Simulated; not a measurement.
# Do the potentials matter for GW? Al2O3 (Corundum) at Γ

Aim: G0W0 levels of Al2O3 (Corundum) at Γ with PAW set soft_1, hard PAW, norm-conserving and all-electron data.

Main program and level: unnamed code; G0W0 on PBE, plane waves, several kinds of atomic data.

## 1. Starting point

The structure is trigonal, space group R-3c (No. 167). The conventional cell has a = 4.760 Å, b = 4.760 Å, c = 12.996 Å, α = 90.00°, β = 90.00°, γ = 120.00°. Al has 6 O at 1.85 to 1.97 Å nearest. O has 4 Al at 1.85 to 1.97 Å nearest. Farther neighbours and most contacts between anions are not listed.

Structure file:

```cif
data_structure
_symmetry_space_group_name_H-M 'P 1'
_symmetry_Int_Tables_number 1
_cell_length_a 5.1302
_cell_length_b 5.1302
_cell_length_c 5.1302
_cell_angle_alpha 55.287
_cell_angle_beta 55.287
_cell_angle_gamma 55.287
_cell_volume 85.02
loop_
_atom_site_label
_atom_site_type_symbol
_atom_site_fract_x
_atom_site_fract_y
_atom_site_fract_z
_atom_site_occupancy
Al1 Al 0.35216 0.35216 0.35216 1
Al2 Al 0.14784 0.14784 0.14784 1
Al3 Al 0.64784 0.64784 0.64784 1
Al4 Al 0.85216 0.85216 0.85216 1
O5 O 0.55668 0.94332 0.25000 1
O6 O 0.25000 0.55668 0.94332 1
O7 O 0.94332 0.25000 0.55668 1
O8 O 0.44332 0.05668 0.75000 1
O9 O 0.75000 0.44332 0.05668 1
O10 O 0.05668 0.75000 0.44332 1
```

The cell and positions come from the Crystallography Open Database and are kept as given unless a step says otherwise.

## 2. PAW set soft_1 data

Now the one-shot GW correction: screening in the RPA, then the self-energy of the levels asked for. This step takes PAW set soft_1 files.

This step: G0W0 on PBE, plane waves, PAW; PAW set soft_1.

input.yaml reads:

```yaml
crystal:
  lattice:
    - [2.38025, 1.3742379782, 4.3318666667]
    - [-2.38025, 1.3742379782, 4.3318666667]
    - [0.0, -2.7484759565, 4.3318666667]
  atoms:
    - { symbol: Al, position: [0.35216, 0.35216, 0.35216] }
    - { symbol: Al, position: [0.14784, 0.14784, 0.14784] }
    - { symbol: Al, position: [0.64784, 0.64784, 0.64784] }
    - { symbol: Al, position: [0.85216, 0.85216, 0.85216] }
    - { symbol: O, position: [0.55668, 0.94332, 0.25] }
    - { symbol: O, position: [0.25, 0.55668, 0.94332] }
    - { symbol: O, position: [0.94332, 0.25, 0.55668] }
    - { symbol: O, position: [0.44332, 0.05668, 0.75] }
    - { symbol: O, position: [0.75, 0.44332, 0.05668] }
    - { symbol: O, position: [0.05668, 0.75, 0.44332] }
kpoints:
  mp_grid: { grid: [2, 2, 2] }
hamiltonian:
  xc: pbe
  pseudopotentials: { kind: paw, paw: { folder: soft_1 } }
scf:
  occupations: { method: fixed }
gw:
  n_empty_bands: 354
  ecut_chi: 150.0
  qp_bands: [v6, c3]
  qp_kpoints: [[0, 0, 0]]
  screening: { model: contour_deformation }
```

Started as:

```sh
> dft run input.yaml --threads 4 --pin off --max-ram 138240MiB --backend cuda --events-out ev --progress --plain --runs-dir out --devices 1 --max-vram 26GiB
```

Numbers of over 12 decimals in the logs are rounded to 6 here.

Log:

```text
GPUs: using 1 of 1 available (devices: 1).
Engine: dft, x86_64-unknown-linux-gnu
Pseudopotentials: kind: paw
Pseudopotential: Al, paw, valence charge 3, recommended cutoff 420 eV (normal), soft_1/Al.paw
Pseudopotential: O, paw, valence charge 6, recommended cutoff 420 eV (normal), soft_1/O.paw
Functional definition: PBE
  parameter kappa = 0.804
  parameter beta = 0.066725
  exchange = pbe_x(kappa = kappa, mu = beta*pi^2/3)
  correlation = pbe_c(beta = beta)
device memory: the entry about to start is reckoned to put 2.1 GiB on a device that reports 71.6 GiB free (of which the cap on the GPU budget leaves the run 26.0 GiB)
GPU FFT provider: cuFFT
GPU libraries: cuBLAS 13.8.2, cuFFT 12.4.0, cuSOLVER 12.3.4
Crystal: 10 atoms, lattice volume = 85.018 Å³
Basis set: ecut = 420 eV, 1653 PW (Γ)
Bands: 34, of which v1, the nominal top of the filled ones, is band 24 counted from 1 (23 counted from 0)
Symmetry: 12 space group operations
Space group: R-3c (ITA 167), of the structure as read, at distance tolerance 4.4e-5 Å
k-points: 4 of 8
Non-local potential: Al, projectors of the file, l = 0: 2, l = 1: 2, l = 2: 1
Non-local potential: O, projectors of the file, l = 0: 2, l = 1: 2, l = 2: 1
PAW form: soft (Blöchl's): semilocal exchange-correlation on the pseudo side does not see the compensation charge
PAW one-centre angular grid: Al, 110 points (default); XC on 64 Gauss nodes
PAW one-centre angular grid: O, 110 points (default); XC on 64 Gauss nodes
Initial density: superposition of atomic densities (chi_scale 0.1, normalization cell, long waves kept (reshape's long-wave potential 0.00 eV rms))
Initial wavefunctions: pseudopotential atomic-orbital guess
GPU buffer pool allocated for 46656 grid points (all kernels)
GPU transforms: local potential and band sums: pruned to the plane-wave sphere, on 36×36×36
Functional: x = pbe(κ = 0.804, μ = 0.219515), c = pbe(β = 0.066725)
SCF iter   1: F=—  HF=-5573.251979 eV  |F-HF|=—  |Δ(HF+E_count)|=         —  Δρ=1.32e-1  dr2=1.38e1  ethr=3.10e-3  ⟨swp⟩=5.0  Hψ=501  notcnv=0  defer=30
preconditioner: auto → Resta (q_TF=auto, 2.480 Å⁻¹)  ε∞=3.3  [insulator: Δε(μ)=7.217 eV  Ē_g=18.524 eV  n_scr=20 (ndim 8)  ℏωp=27.9 eV  f_vac=0.000  ε∞_Penn≈3.3]
SCF iter   2: F=—  HF=-5569.640244 eV  |F-HF|=—  |Δ(HF+E_count)|=    3.61e0  Δρ=4.30e-2  dr2=7.78e-1  ethr=3.10e-3  ⟨swp⟩=2.5  Hψ=291  notcnv=0  defer=30
SCF iter   3: F=—  HF=-5569.545902 eV  |F-HF|=—  |Δ(HF+E_count)|=   9.43e-2  Δρ=2.22e-2  dr2=2.34e-1  ethr=1.62e-3  ⟨swp⟩=1.5  Hψ=123  notcnv=0  defer=30
SCF iter   4: F=—  HF=-5569.544669 eV  |F-HF|=—  |Δ(HF+E_count)|=   1.23e-3  Δρ=1.50e-3  dr2=9.86e-4  ethr=4.88e-4  ⟨swp⟩=3.0  Hψ=223  notcnv=0  defer=32
SCF iter   5: F=—  HF=-5569.546140 eV  |F-HF|=—  |Δ(HF+E_count)|=   1.47e-3  Δρ=2.04e-4  dr2=4.21e-5  ethr=2.05e-6  ⟨swp⟩=2.0  Hψ=211  notcnv=0  defer=32
SCF iter   6: F=—  HF=-5569.546193 eV  |F-HF|=—  |Δ(HF+E_count)|=   5.34e-5  Δρ=5.02e-5  dr2=2.33e-6  ethr=8.77e-8  ⟨swp⟩=2.0  Hψ=231  notcnv=0  defer=27
SCF iter   7: F=-5569.546196 eV  HF=-5569.546196 eV  |F-HF|=1.98e-8  |Δ(HF+E_count)|=   2.32e-6  Δρ=6.00e-6  dr2=2.13e-8  ethr=2.08e-10  ⟨swp⟩=10.2  Hψ=726  notcnv=0
SCF 1 converged in 7 iterations: F = -5569.546196 eV  dr2 = 2.13e-8
[...]
device memory: the entry about to start is reckoned to put 2.9 GiB on a device that reports 70.9 GiB free (of which the cap on the GPU budget leaves the run 26.0 GiB)
NSCF: frozen V_eff on 4 k-points
[...]
device memory: the entry about to start is reckoned to put 5.7 GiB on a device that reports 70.8 GiB free (of which the cap on the GPU budget leaves the run 26.0 GiB)
NSCF: frozen V_eff on 4 k-points
G₀W₀ screening: q 1/4
[... further progress lines ...]
device memory: the entry about to start is reckoned to put 0.5 GiB on a device that reports 70.8 GiB free (of which the cap on the GPU budget leaves the run 26.0 GiB)
NSCF: frozen V_eff on 1 k-points
device memory: the entry about to start is reckoned to put 0.5 GiB on a device that reports 70.8 GiB free (of which the cap on the GPU budget leaves the run 26.0 GiB)
NSCF: frozen V_eff on 1 k-points
device memory: the entry about to start is reckoned to put 0.5 GiB on a device that reports 70.8 GiB free (of which the cap on the GPU budget leaves the run 26.0 GiB)
NSCF: frozen V_eff on 1 k-points
SCF converged after 7 iterations
Free energy (F): -5569.546196 eV
Harris-Foulkes:  -5569.546196 eV  (|F-HF|=1.98e-8)
Internal energy: -5569.546196 eV  (E = F + TS)
E sigma→0 (E₀):  -5569.546196 eV
Fermi energy:    7.718262 eV
--- Per-component energies (eV) ---
  E_band       = 65.464680
  E_kinetic    = 1142.749235
  E_local      = -1962.507097  (includes V_loc(G=0)·N_el)
  E_nonlocal   = 351.541660
  E_hartree    = 747.332563
  E_xc         = -592.451591
  E_vxc        = -681.381331  (∫ρ·V_xc dr)
  E_paw        = -2858.485150  (= ΣΔE_a)
  E_vpaw       = -279.607510  (= ΣTr[D̂ρ^β])
  E_aug_tail   = 0.004752  (compensation charges beyond the density's cutoff)
  E_ewald      = -2397.730569
  E_smearing   = -0.000000  (= −TS)
  E_closure    = -0.000000  (closes the sum)
  Σ components = -5569.546196   (vs F -5569.546196, Δ=0.00e0)
--- Band table (eV) ---
  k-point 0: bands = [... 20 lower, 7.2208, 7.6738, 7.6738, 7.7183, 13.9346, 16.8826, 18.4773, 19.2605, ... 6 higher]
  k-point 1: bands = [... 20 lower, 6.8086, 6.8086, 7.4443, 7.4443, 17.1893, 17.1893, 17.3738, 17.3738, ... 6 higher]
  k-point 2: bands = [... 20 lower, 6.6923, 6.8017, 6.9765, 7.4594, 17.3639, 17.4521, 17.6543, 18.1315, ... 6 higher]
  k-point 3: bands = [... 20 lower, 7.3354, 7.3354, 7.3354, 7.3354, 16.3979, 16.3979, 18.8249, 18.8249, ... 6 higher]
--- G₀W₀: contour deformation, 6 samples at zero and on the imaginary axis and 1 off it, 8 q-points, 354 empty bands' worth ---
  eigenvalues of the whole cell's RPA ε∞ on this k-mesh (on a slab, of 1 + 4πα/V) = 3.1565, 3.2208, 3.2208; static W/v taken at q = 0 is 0.312458
  bands read: the sum over 378 bands ends inside a degenerate multiplet in 1 slot, whose members it reads at an even weight; the widest, k=3: bands 377 to 380 (counted from 1) at 2/4 each
    ik  band        ε_KS         Σx   Σc(E_QP)       V_xc       Z   E_QP_lin       E_QP  E_QP is
     0    19      6.4184   -26.2808     4.4052   -20.3409  0.8027     4.8652     4.8837  root
     0    20      7.2208   -26.6113     4.5419   -20.5693  0.8001     5.7028     5.7207  root
     0    21      7.2208   -26.6113     4.5419   -20.5693  0.8001     5.7028     5.7207  root
     0    22      7.6738   -27.1193     4.3436   -21.3937  0.8037     6.2777     6.2917  root
     0    23      7.6738   -27.1193     4.3436   -21.3937  0.8037     6.2777     6.2917  root
     0    24      7.7183   -27.0432     4.2919   -21.3874  0.8043     6.3408     6.3543  root
     0    25     13.9346   -11.1551    -4.1542   -16.6438  0.8444    15.2787    15.2690  root
     0    26     16.8826    -7.7949    -4.5146   -13.5381  0.8502    18.1203    18.1113  root
     0    27     18.4773   -10.0083    -4.6950   -16.4338  0.8421    20.2272    20.2078  root
```

The job ended after 13 s (1 × NVIDIA H100 80GB HBM3 (shared by 3 runs) with 4 threads of AMD EPYC 7R13 (Zen 3), shared host; peak memory 1.1 GiB; 5.7 s of CPU time).

Reading the cycles: dr2 is the Hartree energy of the density residual (eV), the measure of convergence; HF is the Harris–Foulkes estimate of the energy, which meets the free energy F at convergence.

Numbers from this step:

```yaml
bands_summed: 378
rpa_eps_infinity_on_this_mesh_eigenvalues: 3.156, 3.221, 3.221
plane_waves_in_the_screening_matrix: 339
q_points_in_the_mesh: 8
least_direct_g0w0_gap_on_the_computed_points: 8.915 eV
```

## 3. Hard PAW data

This step: G0W0 on PBE, plane waves, PAW.

input.yaml: that of step 2 with these lines changed.

```diff
@@ -20,3 +20,3 @@
   xc: pbe
-  pseudopotentials: { kind: paw, paw: { folder: soft_1 } }
+  pseudopotentials: { kind: paw, source: dft }
 scf:
```

Log:

```text
GPUs: using 1 of 1 available (devices: 1).
[...]
GPU FFT provider: cuFFT
GPU libraries: cuBLAS 13.8.2, cuFFT 12.4.0, cuSOLVER 12.3.4
Crystal: 10 atoms, lattice volume = 85.018 Å³
Basis set: ecut = 930 eV, 5487 PW (Γ)
Bands: 50, of which v1, the nominal top of the filled ones, is band 40 counted from 1 (39 counted from 0)
[... 1 set-up line left out ...]
[...]
k-points: 4 of 8
[...]
GPU buffer pool allocated for 216000 grid points (all kernels)
[...]
SCF iter   1: F=—  HF=-13145.257262 eV  |F-HF|=—  |Δ(HF+E_count)|=         —  Δρ=9.81e-2  dr2=5.34e0  ethr=3.10e-3  ⟨swp⟩=5.8  Hψ=762  notcnv=0  defer=27
[...]
SCF iter   8: F=-13143.824031 eV  HF=-13143.824031 eV  |F-HF|=6.41e-9  |Δ(HF+E_count)|=   1.82e-7  Δρ=3.78e-6  dr2=8.24e-9  ethr=1.25e-10  ⟨swp⟩=14.0  Hψ=985  notcnv=0
SCF 1 converged in 8 iterations: F = -13143.824031 eV  dr2 = 8.24e-9
[...]
NSCF: frozen V_eff on 4 k-points
[...]
G₀W₀ screening: q 1/4
[... further progress lines ...]
[...]
SCF converged after 8 iterations
Free energy (F): -13143.824031 eV
[...]
Internal energy: -13143.824031 eV  (E = F + TS)
E sigma→0 (E₀):  -13143.824031 eV
Fermi energy:    9.346360 eV
[...]
--- Band table (eV) ---
  k-point 0: bands = [... 36 lower, 8.8479, 9.3001, 9.3001, 9.3464, 15.5680, 18.4910, 20.0997, 20.8775, ... 6 higher]
  k-point 1: bands = [... 36 lower, 8.4345, 8.4345, 9.0713, 9.0713, 18.8182, 18.8182, 18.9907, 18.9907, ... 6 higher]
  k-point 2: bands = [... 36 lower, 8.3177, 8.4274, 8.6052, 9.0869, 18.9871, 19.0785, 19.2826, 19.7530, ... 6 higher]
  k-point 3: bands = [... 36 lower, 8.9628, 8.9628, 8.9628, 8.9628, 18.0232, 18.0232, 20.4424, 20.4424, ... 6 higher]
[...]
0    35      8.0480   -26.2860     4.3855   -20.3522  0.8039     6.4811     6.4997  root
     0    36      8.8479   -26.6158     4.5241   -20.5746  0.8013     7.3127     7.3308  root
     0    37      8.8479   -26.6158     4.5241   -20.5746  0.8013     7.3127     7.3308  root
     0    38      9.3001   -27.1285     4.3282   -21.3956  0.8048     7.8811     7.8955  root
     0    39      9.3001   -27.1285     4.3282   -21.3956  0.8048     7.8811     7.8955  root
     0    40      9.3464   -27.0540     4.2747   -21.3888  0.8054     7.9419     7.9559  root
     0    41     15.5680   -11.1053    -4.2357   -16.5969  0.8456    16.8321    16.8238  root
     0    42     18.4910    -7.7732    -4.5811   -13.5183  0.8516    19.6628    19.6549  root
     0    43     20.0997    -9.8685    -4.8561   -16.3099  0.8431    21.7007    21.6850  root
```

Run time: 14 s. Hardware: 1 × NVIDIA H100 80GB HBM3 (shared by 3 runs) with 4 threads; peak memory 1.3 GiB.

Numbers from this step:

```yaml
bands_summed: 394
rpa_eps_infinity_on_this_mesh_eigenvalues: 3.187, 3.255, 3.255
plane_waves_in_the_screening_matrix: 339
q_points_in_the_mesh: 8
least_direct_g0w0_gap_on_the_computed_points: 8.868 eV
```

## 4. Norm-conserving data

This step: G0W0 on PBE, plane waves, norm-conserving pseudopotentials.

input.yaml: that of step 3 with these lines changed.

```diff
@@ -20,3 +20,3 @@
   xc: pbe
-  pseudopotentials: { kind: paw, source: dft }
+  pseudopotentials: { kind: nc }
 scf:
```

Log:

```text
GPUs: using 1 of 1 available (devices: 1).
[...]
GPU FFT provider: cuFFT
GPU libraries: cuBLAS 13.8.2, cuFFT 12.4.0, cuSOLVER 12.3.4
Crystal: 10 atoms, lattice volume = 85.018 Å³
Basis set: ecut = 1240 eV, 8485 PW (Γ)
Bands: 34, of which v1, the nominal top of the filled ones, is band 24 counted from 1 (23 counted from 0)
[... 1 set-up line left out ...]
[...]
k-points: 4 of 8
[...]
0    22      7.6673   -27.1410     4.3280   -21.4002  0.8035     6.2400     6.2546  root
     0    23      7.6673   -27.1410     4.3280   -21.4002  0.8035     6.2400     6.2546  root
     0    24      7.7118   -27.0637     4.2759   -21.3911  0.8041     6.3010     6.3152  root
     0    25     13.9472   -11.1386    -4.1513   -16.6342  0.8445    15.3013    15.2916  root
     0    26     16.8678    -7.8038    -4.5103   -13.5565  0.8504    18.1192    18.1101  root
     0    27     18.4512    -9.9519    -4.6997   -16.3829  0.8424    20.2017    20.1825  root
[key lines of the parts left out:]
SCF converged after 7 iterations
Free energy (F): -3469.487088 eV
Fermi energy:    7.711829 eV
```

Elapsed: 12 s, on 1 × NVIDIA H100 80GB HBM3 (shared by 3 runs) with 4 threads; peak memory 1.4 GiB.

This step gave:

| Item | Value |
| --- | --- |
| bands summed | 378 |
| RPA ε∞ on this mesh (eigenvalues) | 3.150, 3.216, 3.216 |
| plane waves in the screening matrix | 339 |
| least direct G0W0 gap on the computed points | 8.976 eV |

## 5. All-electron data

This step: G0W0 on PBE, plane waves, all-electron datasets made for the crystal.

input.yaml: that of step 4 with these lines changed.

```diff
@@ -20,3 +20,3 @@
   xc: pbe
-  pseudopotentials: { kind: nc }
+  pseudopotentials: { kind: all_electron }
 scf:
```

Log:

```text
GPUs: using 1 of 1 available (devices: 1).
[...]
GPU FFT provider: cuFFT
GPU libraries: cuBLAS 13.8.2, cuFFT 12.4.0, cuSOLVER 12.3.4
Crystal: 10 atoms, lattice volume = 85.018 Å³
Basis set: ecut = 2640 eV, 26209 PW (Γ), exchange–correlation on 180×180×180 points (8 copies of the dense FFT grid, shifted against one another)
Bands: 60, of which v1, the nominal top of the filled ones, is band 50 counted from 1 (49 counted from 0)
[...]
0    48      9.4943   -27.1257     4.3246   -21.3940  0.8051     8.0729     8.0873  root
     0    49      9.4943   -27.1257     4.3246   -21.3940  0.8051     8.0729     8.0873  root
     0    50      9.5405   -27.0514     4.2708   -21.3874  0.8057     8.1334     8.1474  root
     0    51     15.7613   -11.1117    -4.2672   -16.6013  0.8459    16.9916    16.9838  root
     0    52     18.6827    -7.7770    -4.6058   -13.5223  0.8519    19.8297    19.8222  root
     0    53     20.2964    -9.8783    -4.9120   -16.3137  0.8435    21.8342    21.8198  root
[key lines of the parts left out:]
SCF converged after 8 iterations
Free energy (F): -38735.253890 eV
Fermi energy:    9.540533 eV
```

The job ended after 14 s (1 × NVIDIA H100 80GB HBM3 (shared by 3 runs) with 4 threads; peak memory 2.7 GiB; 20 s of CPU time).

This step gave:

* bands summed: 404
* RPA ε∞ on this mesh (eigenvalues): 3.195, 3.264, 3.264
* plane waves in the screening matrix: 339
* least direct G0W0 gap on the computed points: 8.836 eV

## 6. The levels at Γ

PBE levels at Γ, in eV from the top filled level at Γ, which need not be the valence top:

```csv
band,PAW set soft_1,hard PAW,norm-conserving,all-electron
v6,-1.300,-1.298,-1.298,-1.298
v5,-0.498,-0.498,-0.493,-0.498
v4,-0.498,-0.498,-0.493,-0.498
v3,-0.045,-0.046,-0.045,-0.046
v2,-0.045,-0.046,-0.045,-0.046
v1,0.000,0.000,0.000,0.000
c1,6.216,6.222,6.235,6.221
c2,9.164,9.145,9.156,9.142
c3,10.759,10.753,10.739,10.756
```

G0W0 levels at Γ, in eV from the top filled level at Γ, which need not be the valence top:

| band | PAW set soft_1 | hard PAW | norm-conserving | all-electron |
| --- | --- | --- | --- | --- |
| v6 | -1.471 | -1.456 | -1.454 | -1.458 |
| v5 | -0.634 | -0.625 | -0.621 | -0.626 |
| v4 | -0.634 | -0.625 | -0.621 | -0.626 |
| v3 | -0.063 | -0.060 | -0.061 | -0.060 |
| v2 | -0.063 | -0.060 | -0.061 | -0.060 |
| v1 | 0.000 | 0.000 | 0.000 | 0.000 |
| c1 | 8.915 | 8.868 | 8.976 | 8.836 |
| c2 | 11.757 | 11.699 | 11.795 | 11.675 |
| c3 | 13.853 | 13.729 | 13.867 | 13.672 |

Times are wall times on 1 × NVIDIA H100 80GB HBM3 (shared by 3 runs) with 4 threads of AMD EPYC 7R13 (Zen 3), shared host, good to a factor of about two.

```csv
data,cutoff (eV),plane waves,electrons,time,host memory (GiB)
PAW set soft_1,420,1653,48.0,13 s,1.1
hard PAW,930,5487,80.0,14 s,1.3
norm-conserving,1240,8485,48.0,12 s,1.4
all-electron,2640,26209,100.0,14 s,2.7
```

## 7. Results

```json
{
 "PAW set soft_1": "direct gap at Γ 8.91 eV (start 6.22 eV)",
 "hard PAW": "direct gap at Γ 8.87 eV (start 6.22 eV)",
 "norm-conserving": "direct gap at Γ 8.98 eV (start 6.24 eV)",
 "all-electron": "direct gap at Γ 8.84 eV (start 6.22 eV)",
 "settings": "2×2×2 mesh, 354 empty bands, screening to 150 eV"
}
```

Against the all-electron run, the direct G0W0 gap at Γ differs by +0.08 eV (PAW set soft_1), +0.03 eV (hard PAW) and +0.14 eV (norm-conserving), and the starting gap by −0.005, +0.001 and +0.01 eV. The largest difference in any level is +0.19 eV, for c3 on norm-conserving data. All runs share mesh, empty bands and screening cutoff, which are modest; harder data converge more slowly in bands, so part of the differences is basis error.

[Paths, hosts, dates, memory and timing lines, banners, echoed tables and standing remarks are left out of the program output.]

[Logs are printed without paths, hosts, clocks, repeated set-up lines and the standing remarks that a program may print on its own settings, such as how far it seeks lower states.]

[Runs of the session that timed out or met a known fault of the program may be left out.]

[Cells called generated may have been cut or substituted from an entry of the Crystallography Open Database or the Materials Project.]

[Hosts, paths, dates, database ids (printed as entryN), source tags and the programs' standing remarks are cut or masked in the printed files.]
